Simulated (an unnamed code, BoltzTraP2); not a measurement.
**Strain and the band edges of BaO2**

Wanted: volume and shear deformation potentials of BaO2, with elastic constants from the same runs. The cell was relaxed beforehand at this level; its volume lies 19.1 % under that of the starting entry.

Method: DFT LDA, scalar-relativistic, plane waves, PAW, in the unnamed code.

**1. The starting structure**

Symmetry: Cmmm, No. 65, orthorhombic system. The conventional cell has a = 3.881 Å, b = 6.815 Å, c = 3.442 Å, α = 90.00°, β = 90.00°, γ = 90.00°. Ba has 12 O at 2.70 to 3.18 Å nearest. Nearest to O lie 1 O at 1.47 Å and 6 Ba at 2.70 to 3.18 Å. Farther neighbours and most contacts between anions are not listed.

**2. Tighter thresholds**

The runs that follow take small differences, which need a base closer to rest than an ordinary relaxation gives.

input.yaml reads:

```yaml
crystal:
  lattice:
    - [1.9407091469, -3.407256664, 0.0]
    - [1.9407091469, 3.407256664, 0.0]
    - [0.0, 0.0, 3.4423607899]
  atoms:
    - { symbol: Ba, position: [0.0, 0.0, 0.0] }
    - { symbol: O, position: [0.3923360155, 0.6076639845, 0.5] }
    - { symbol: O, position: [0.6076639845, 0.3923360155, 0.5] }
kpoints:
  mp_grid: { grid: [8, 8, 8] }
hamiltonian:
  xc: lda
scf:
  occupations: { method: fixed }
output:
  forces: true
  stress: true
  eigenvalues: true
relax:
  adjacent_minimum: "off"
  f_tol: 0.001
  max_steps: 60
  cell: { stress_tol: 0.01 }
```

Launch:

```
$ dft run input.yaml --threads 2 --pin off --max-ram 5120MiB --backend cpu --events-out ev --progress --plain --runs-dir out
```

Numbers of over 12 decimals in the logs are rounded to 6 here.

Output:

```text
Engine: dft, aarch64-unknown-linux-gnu
Pseudopotentials: kind: paw
Pseudopotential: Ba, paw, valence charge 10, recommended cutoff 420 eV (normal), Ba.paw
Pseudopotential: O, paw, valence charge 6, recommended cutoff 420 eV (normal), O.paw
Functional definition: SPW92
  exchange = slater_x
  correlation = pw_c
Crystal: 3 atoms, lattice volume = 45.525 Å³
Basis set: ecut = 420 eV, 911 PW (Γ)
[...]
F+E_penalty+E_count = -6890.62301875 eV   max|allowed force component| = 6.542e-4 eV/Å   (the final SCF, on the basis selected at the relaxed cell)
  cell:  # Å, volume = 45.4945 Å³
    - [1.941397, -3.404729, 0.0]
    - [1.941397, 3.404729, 0.0]
    - [0.0, 0.0, 3.441378]
  atoms:
    - { symbol: Ba, position: [0, 0, 0.0] }
    - { symbol: O, position: [0.392261, 0.607739, 0.5] }
    - { symbol: O, position: [0.607739, 0.392261, 0.5] }
[key lines of the parts left out:]
SCF converged after 5 iterations
Free energy (F): -6890.623019 eV
Fermi energy:    9.740892 eV
P = ⅓ Tr σ = -0.0015 GPa (-0.015 kbar)
```

The job ended after 17 s (2 threads of Arm Neoverse V1, shared host; peak memory 0.36 GiB; 33 s of CPU time).

Little changed from the start: no atom moved by 0.005 Å and no cell edge by 0.1 %.

This step gave:

```
free energy                         : -6890.6230 eV
pressure                            : -0.001496 GPa
energy per atom                     : -2296.8743 eV
volume per atom                     : 15.16 Å³
VBM k                               : -0.5, -0.5, -0.5
CBM k                               : 0, 0, 0
gap on the ground-state mesh        : 1.681 eV
direct gap on the ground-state mesh : 1.818 eV
```

**3. Effective masses**

The curvature is taken from levels at small steps around each extremum, in 13 directions and at two step lengths.

input.yaml reads:

```yaml
crystal:
  lattice:
    - [1.9413969823, -3.4047285825, 0.0]
    - [1.9413969823, 3.4047285825, 0.0]
    - [0.0, 0.0, 3.4413777361]
  atoms:
    - { symbol: Ba, position: [0.0, 0.0, 0.0] }
    - { symbol: O, position: [0.3922613319, 0.6077386681, 0.5] }
    - { symbol: O, position: [0.6077386681, 0.3922613319, 0.5] }
kpoints:
  mp_grid: { grid: [8, 8, 8] }
hamiltonian:
  xc: lda
scf:
  occupations: { method: gaussian, width: 0.01 }
  n_extra_bands: 9
output:
  eigenvalues: true
  eigenstates:
    kpoints:
      - [0.0, 0.0, 0.0]
      - [0.002471863, 0.002471863, 0.0]
      - [-0.004335035, 0.004335035, 0.0]
      - [0.0, 0.0, 0.004381698]
      - [-0.001317461, 0.004813204, 0.0]
      - [0.004813204, -0.001317461, 0.0]
      - [0.001747871, 0.001747871, 0.003098329]
      - [0.001747871, 0.001747871, -0.003098329]
      [... 204 more points cut here ...]
checkpoint:
  read: start.run
  write: ck
  compress: false
  write_wavefunctions: false
  write_every: 100000
```

Output:

```text
[...]
Crystal: 3 atoms, lattice volume = 45.495 Å³
Basis set: ecut = 420 eV, 911 PW (Γ)
Bands: 20, of which v1, the nominal top of the filled ones, is band 11 counted from 1 (10 counted from 0)
Symmetry: 8 space group operations
[...]
k-points: 105 of 512
[...]
--- Band table (eV; the first three rows and the last of 105) ---
  k-point 0: bands = [... 7 lower, 6.0104, 6.5109, 7.8247, 9.6047, 11.4222, 14.6163, 14.6355, 15.9250, ... 5 higher]
  k-point 1: bands = [... 7 lower, 5.7154, 6.2501, 7.8885, 9.4877, 11.9399, 14.4351, 14.6427, 16.1369, ... 5 higher]
  k-point 2: bands = [... 7 lower, 5.0696, 5.6349, 8.0535, 9.2274, 13.0312, 13.9359, 14.7799, 15.5320, ... 5 higher]
  k-point 104: bands = [... 7 lower, 4.3653, 4.8792, 8.9814, 9.7409, 12.3299, 16.2719, 16.3669, 18.4074, ... 5 higher]
[key lines of the parts left out:]
SCF converged after 7 iterations
Free energy (F): -6890.623019 eV
Fermi energy:    10.581552 eV
```

The job ended after 6.5 s (2 threads; peak memory 0.35 GiB; 13 s of CPU time).

This step gave:

```yaml
gap: 1.681 eV
least_direct_gap_at_the_extrema: 1.817 eV
```

Principal masses from central differences at 0.008 and 0.03 1/Å; none where several bands meet, where no mass tensor could be fitted or where the gap at the point is too small for a parabola. Band extrema:

```csv
band,point,k1,k2,k3,valleys in the zone,degeneracy,E - E_VBM (eV),direct gap there (eV),m1 (m_e),m2 (m_e),m3 (m_e),DOS mass of one valley (m_e),conductivity mass (m_e),non-parabolicity (1/eV)
conduction,Γ,0,0,0,1,1,1.681,1.817,0.36,0.588,1.03,0.602,0.55,-
conduction,T,-0.5,-0.5,-0.5,1,1,2.589,2.589,0.327,0.464,0.81,0.497,0.465,-
valence,T,-0.5,-0.5,-0.5,1,1,0,2.589,-,-,-,-,-,-
valence,Γ,0,0,0,1,1,-0.1362,1.817,1.56,1.56,6.57,2.52,2.1,-
```

The refined gap is 1.681 eV, within a few meV of the value on the ground-state mesh. Spin–orbit coupling is left out, and with these heavy atoms it can move the edges and change the masses.

**4. Strained cell: uniform, +0.5 %**

Uniform scaling of the cell gives the volume potentials and the stiffness against it.

The cell differs from the one that the last finished run ended in (a 3.919 → 3.939 Å, b 3.919 → 3.939 Å, c 3.441 → 3.459 Å).

input.yaml reads:

```yaml
crystal:
  lattice:
    - [1.9511039672, -3.4217522254, 0.0]
    - [1.9511039672, 3.4217522254, 0.0]
    - [0.0, 0.0, 3.4585846247]
  atoms:
    - { symbol: Ba, position: [0.0, 0.0, 0.0] }
    - { symbol: O, position: [0.3922613319, 0.6077386681, 0.5] }
    - { symbol: O, position: [0.6077386681, 0.3922613319, 0.5] }
kpoints:
  mp_grid: { grid: [6, 6, 6] }
hamiltonian:
  xc: lda
scf:
  occupations: { method: gaussian, width: 0.01 }
  n_extra_bands: 6
output:
  forces: true
  stress: true
  eigenvalues: true
  eigenstates: { kpoints: [[0.0, 0.0, 0.0], [0.5, 0.5, 0.5]] }
  write_potential: true
  volumetric_format: npy
relax:
  adjacent_minimum: "off"
  f_tol: 0.002
  max_steps: 30
```

Output:

```text
[...]
k-point 51: bands = [... 7 lower, 4.2151, 4.6923, 8.7925, 9.5594, 12.1204, 16.0301, 16.0925, 18.1554, ... 2 higher]
--- Relaxed structure (4 steps of the walk, 4 accepted, 0 SCFs on fresh bases) ---
  F+E_penalty+E_count = -6890.62050200 eV   max|allowed force component| = 1.175e-3 eV/Å
  atoms:
    - { symbol: Ba, position: [0, 0, 0.0] }
    - { symbol: O, position: [0.392748, 0.607252, 0.500000] }
    - { symbol: O, position: [0.607252, 0.392748, 0.500000] }
[key lines of the parts left out:]
SCF converged after 6 iterations
Free energy (F): -6890.620502 eV
Fermi energy:    10.400387 eV
P = ⅓ Tr σ = -1.2332 GPa (-12.332 kbar)
```

Run time: 6.3 s. Hardware: 2 threads; peak memory 0.33 GiB; 12 s of CPU time.

Hardly anything moved in the relaxation; the energy changed by under 0.2 meV an atom.

A gap read on the k-mesh alone can miss the band edges.

From the run's Fermi level; bands 1 to 11 are filled. Levels at the listed points:

```csv
k1,k2,k3,band 9 (eV),band 10 (eV),band 11 (eV),band 12 (eV),band 13 (eV),band 14 (eV)
0,0,0,-4.109,-2.712,-0.9727,0.8409,3.936,4.028
0.5,0.5,0.5,-5.708,-1.608,-0.8409,1.72,5.63,5.692
```

The pressure is -1.23 GPa.

**5. Strained cell: uniform, -0.5 %**

The same strain reversed: the difference of the two runs gives the linear term.

The cell differs from the one that the last finished run ended in (a 3.939 → 3.900 Å, b 3.939 → 3.900 Å, c 3.459 → 3.424 Å).

input.yaml, as its differences from that of step 4:

```diff
@@ -2,5 +2,5 @@
   lattice:
-    - [1.9511039672, -3.4217522254, 0.0]
-    - [1.9511039672, 3.4217522254, 0.0]
-    - [0.0, 0.0, 3.4585846247]
+    - [1.9316899974, -3.3877049396, 0.0]
+    - [1.9316899974, 3.3877049396, 0.0]
+    - [0.0, 0.0, 3.4241708474]
   atoms:
```

Output:

```text
[...]
Crystal: 3 atoms, lattice volume = 44.816 Å³
Basis set: ecut = 420 eV, 903 PW (Γ)
Bands: 17, of which v1, the nominal top of the filled ones, is band 11 counted from 1 (10 counted from 0)
Symmetry: 8 space group operations
[...]
k-points: 52 of 216
[...]
k-point 51: bands = [... 7 lower, 4.5180, 5.0704, 9.1770, 9.9288, 12.5459, 16.5223, 16.6461, 18.6635, ... 2 higher]
--- Relaxed structure (4 steps of the walk, 4 accepted, 0 SCFs on fresh bases) ---
  F+E_penalty+E_count = -6890.62013965 eV   max|allowed force component| = 1.136e-3 eV/Å
  atoms:
    - { symbol: Ba, position: [0, 0, 0] }
    - { symbol: O, position: [0.391786, 0.608214, 0.500000] }
    - { symbol: O, position: [0.608214, 0.391786, 0.500000] }
[key lines of the parts left out:]
SCF converged after 6 iterations
Free energy (F): -6890.620140 eV
Fermi energy:    10.767498 eV
P = ⅓ Tr σ = 1.3376 GPa (13.376 kbar)
```

The job ended after 5.2 s (2 threads; peak memory 0.33 GiB).

No atom moved by 0.005 Å in the relaxation.

From the run's Fermi level; bands 1 to 11 are filled. Levels at the listed points:

```csv
k1,k2,k3,band 9 (eV),band 10 (eV),band 11 (eV),band 12 (eV),band 13 (eV),band 14 (eV)
0,0,0,-4.033,-2.804,-0.9809,0.8387,4.045,4.17
0.5,0.5,0.5,-5.697,-1.591,-0.8387,1.778,5.755,5.879
```

The pressure is 1.34 GPa.

**6. Strained cell: along x, +0.5 %**

A stretch along x gives the potentials and stresses for that axis.

input.yaml, as its differences from that of step 5:

```diff
@@ -2,5 +2,5 @@
   lattice:
-    - [1.9316899974, -3.3877049396, 0.0]
-    - [1.9316899974, 3.3877049396, 0.0]
-    - [0.0, 0.0, 3.4241708474]
+    - [1.9511039672, -3.4047285825, 0.0]
+    - [1.9511039672, 3.4047285825, 0.0]
+    - [0.0, 0.0, 3.4413777361]
   atoms:
```

Output:

```text
[...]
Crystal: 3 atoms, lattice volume = 45.722 Å³
Basis set: ecut = 420 eV, 927 PW (Γ)
Bands: 17, of which v1, the nominal top of the filled ones, is band 11 counted from 1 (10 counted from 0)
Symmetry: 8 space group operations
[...]
k-points: 52 of 216
[...]
k-point 51: bands = [... 7 lower, 4.3145, 4.8151, 8.9222, 9.6894, 12.2518, 16.2029, 16.3074, 18.3275, ... 2 higher]
--- Relaxed structure (2 steps of the walk, 2 accepted, 0 SCFs on fresh bases) ---
  F+E_penalty+E_count = -6890.62237719 eV   max|allowed force component| = 1.226e-3 eV/Å
  atoms:
    - { symbol: Ba, position: [0.0, 0.0, 0.0] }
    - { symbol: O, position: [0.392261, 0.607739, 0.5] }
    - { symbol: O, position: [0.607739, 0.392261, 0.5] }
[key lines of the parts left out:]
SCF converged after 6 iterations
Free energy (F): -6890.622377 eV
Fermi energy:    10.524730 eV
P = ⅓ Tr σ = -0.5890 GPa (-5.890 kbar)
```

Run time: 3 s. Hardware: 2 threads; peak memory 0.33 GiB; 5.6 s of CPU time.

No atom moved by 0.005 Å in the relaxation.

From the run's Fermi level; bands 1 to 11 are filled. Levels at the listed points:

```csv
k1,k2,k3,band 9 (eV),band 10 (eV),band 11 (eV),band 12 (eV),band 13 (eV),band 14 (eV)
0,0,0,-4.083,-2.758,-0.9625,0.8353,4.027,4.038
0.5,0.5,0.5,-5.71,-1.603,-0.8353,1.727,5.678,5.783
```

**7. Strained cell: along x, -0.5 %**

The same strain reversed: the difference of the two runs gives the linear term.

input.yaml, as its differences from that of step 6:

```diff
@@ -2,4 +2,4 @@
   lattice:
-    - [1.9511039672, -3.4047285825, 0.0]
-    - [1.9511039672, 3.4047285825, 0.0]
+    - [1.9316899974, -3.4047285825, 0.0]
+    - [1.9316899974, 3.4047285825, 0.0]
     - [0.0, 0.0, 3.4413777361]
```

Output:

```text
[...]
Crystal: 3 atoms, lattice volume = 45.267 Å³
Basis set: ecut = 420 eV, 911 PW (Γ)
Bands: 17, of which v1, the nominal top of the filled ones, is band 11 counted from 1 (10 counted from 0)
Symmetry: 8 space group operations
[...]
k-points: 52 of 216
[...]
k-point 51: bands = [... 7 lower, 4.4167, 4.9444, 9.0423, 9.7952, 12.4091, 16.3426, 16.4257, 18.4872, ... 2 higher]
--- Relaxed structure (2 steps of the walk, 2 accepted, 0 SCFs on fresh bases) ---
  F+E_penalty+E_count = -6890.62229455 eV   max|allowed force component| = 1.441e-3 eV/Å
  atoms:
    - { symbol: Ba, position: [0.0, 0.0, 0.0] }
    - { symbol: O, position: [0.392265, 0.607735, 0.5] }
    - { symbol: O, position: [0.607735, 0.392265, 0.5] }
[key lines of the parts left out:]
SCF converged after 6 iterations
Free energy (F): -6890.622295 eV
Fermi energy:    10.639932 eV
P = ⅓ Tr σ = 0.6066 GPa (6.066 kbar)
```

The job ended after 3 s (2 threads; peak memory 0.33 GiB; 5.7 s of CPU time).

Hardly anything moved in the relaxation; the energy changed by under 0.2 meV an atom.

From the run's Fermi level; bands 1 to 11 are filled. Levels at the listed points:

```csv
k1,k2,k3,band 9 (eV),band 10 (eV),band 11 (eV),band 12 (eV),band 13 (eV),band 14 (eV)
0,0,0,-4.059,-2.757,-0.9921,0.8448,4.043,4.067
0.5,0.5,0.5,-5.696,-1.598,-0.8448,1.769,5.703,5.786
```

**8. Strained cell: along y, +0.5 %**

A stretch along y gives the potentials and stresses for that axis.

The cell differs from the one that the last finished run ended in (a 3.915 → 3.934 Å, b 3.915 → 3.934 Å).

input.yaml, as its differences from that of step 7:

```diff
@@ -2,4 +2,4 @@
   lattice:
-    - [1.9316899974, -3.4047285825, 0.0]
-    - [1.9316899974, 3.4047285825, 0.0]
+    - [1.9413969823, -3.4217522254, 0.0]
+    - [1.9413969823, 3.4217522254, 0.0]
     - [0.0, 0.0, 3.4413777361]
```

Output:

```text
[...]
Crystal: 3 atoms, lattice volume = 45.722 Å³
Basis set: ecut = 420 eV, 919 PW (Γ)
Bands: 17, of which v1, the nominal top of the filled ones, is band 11 counted from 1 (10 counted from 0)
Symmetry: 8 space group operations
[...]
k-points: 52 of 216
[...]
k-point 51: bands = [... 7 lower, 4.3055, 4.8037, 8.9063, 9.6501, 12.2499, 16.1575, 16.3034, 18.3318, ... 2 higher]
--- Relaxed structure (4 steps of the walk, 4 accepted, 0 SCFs on fresh bases) ---
  F+E_penalty+E_count = -6890.62287218 eV   max|allowed force component| = 1.257e-3 eV/Å
  atoms:
    - { symbol: Ba, position: [0, 0, 0] }
    - { symbol: O, position: [0.392762, 0.607238, 0.500000] }
    - { symbol: O, position: [0.607238, 0.392762, 0.500000] }
[key lines of the parts left out:]
SCF converged after 6 iterations
Free energy (F): -6890.622872 eV
Fermi energy:    10.507242 eV
P = ⅓ Tr σ = -0.1915 GPa (-1.915 kbar)
```

Run time: 5.1 s. Hardware: 2 threads; peak memory 0.33 GiB.

From the run's Fermi level; bands 1 to 11 are filled. Levels at the listed points:

```csv
k1,k2,k3,band 9 (eV),band 10 (eV),band 11 (eV),band 12 (eV),band 13 (eV),band 14 (eV)
0,0,0,-4.072,-2.731,-0.9778,0.8571,3.998,4.04
0.5,0.5,0.5,-5.704,-1.601,-0.8571,1.743,5.65,5.796
```

**9. Strained cell: along y, -0.5 %**

The same strain reversed: the difference of the two runs gives the linear term.

The cell differs from the one that the last finished run ended in (a 3.934 → 3.905 Å, b 3.934 → 3.905 Å, γ 120.9 → 120.4°).

input.yaml, as its differences from that of step 8:

```diff
@@ -2,4 +2,4 @@
   lattice:
-    - [1.9413969823, -3.4217522254, 0.0]
-    - [1.9413969823, 3.4217522254, 0.0]
+    - [1.9413969823, -3.3877049396, 0.0]
+    - [1.9413969823, 3.3877049396, 0.0]
     - [0.0, 0.0, 3.4413777361]
```

Output:

```text
[...]
Crystal: 3 atoms, lattice volume = 45.267 Å³
Basis set: ecut = 420 eV, 903 PW (Γ)
Bands: 17, of which v1, the nominal top of the filled ones, is band 11 counted from 1 (10 counted from 0)
Symmetry: 8 space group operations
[...]
k-points: 52 of 216
[...]
k-point 51: bands = [... 7 lower, 4.4249, 4.9549, 9.0587, 9.8340, 12.4135, 16.3907, 16.4307, 18.4838, ... 2 higher]
--- Relaxed structure (4 steps of the walk, 4 accepted, 0 SCFs on fresh bases) ---
  F+E_penalty+E_count = -6890.62273500 eV   max|allowed force component| = 1.199e-3 eV/Å
  atoms:
    - { symbol: Ba, position: [0, 0, 0.0] }
    - { symbol: O, position: [0.391772, 0.608228, 0.5] }
    - { symbol: O, position: [0.608228, 0.391772, 0.5] }
[key lines of the parts left out:]
SCF converged after 6 iterations
Free energy (F): -6890.622735 eV
Fermi energy:    10.657218 eV
P = ⅓ Tr σ = 0.2063 GPa (2.063 kbar)
```

Wall time 5.1 s (2 threads); peak memory 0.33 GiB; 9.7 s of CPU time.

From the run's Fermi level; bands 1 to 11 are filled. Levels at the listed points:

```csv
k1,k2,k3,band 9 (eV),band 10 (eV),band 11 (eV),band 12 (eV),band 13 (eV),band 14 (eV)
0,0,0,-4.07,-2.783,-0.9754,0.8232,4.032,4.11
0.5,0.5,0.5,-5.702,-1.599,-0.8232,1.756,5.733,5.774
```

[end of part 1 of 2]

[Launcher and loader lines and one remark on files are left out of these logs.]

[Logs are printed without paths, hosts, clocks, repeated set-up lines and the standing remarks that a program may print on its own settings, such as how far it seeks lower states.]

[Hosts, paths, dates, database ids (printed as entryN), source tags and the programs' standing remarks are cut or masked in the printed files.]
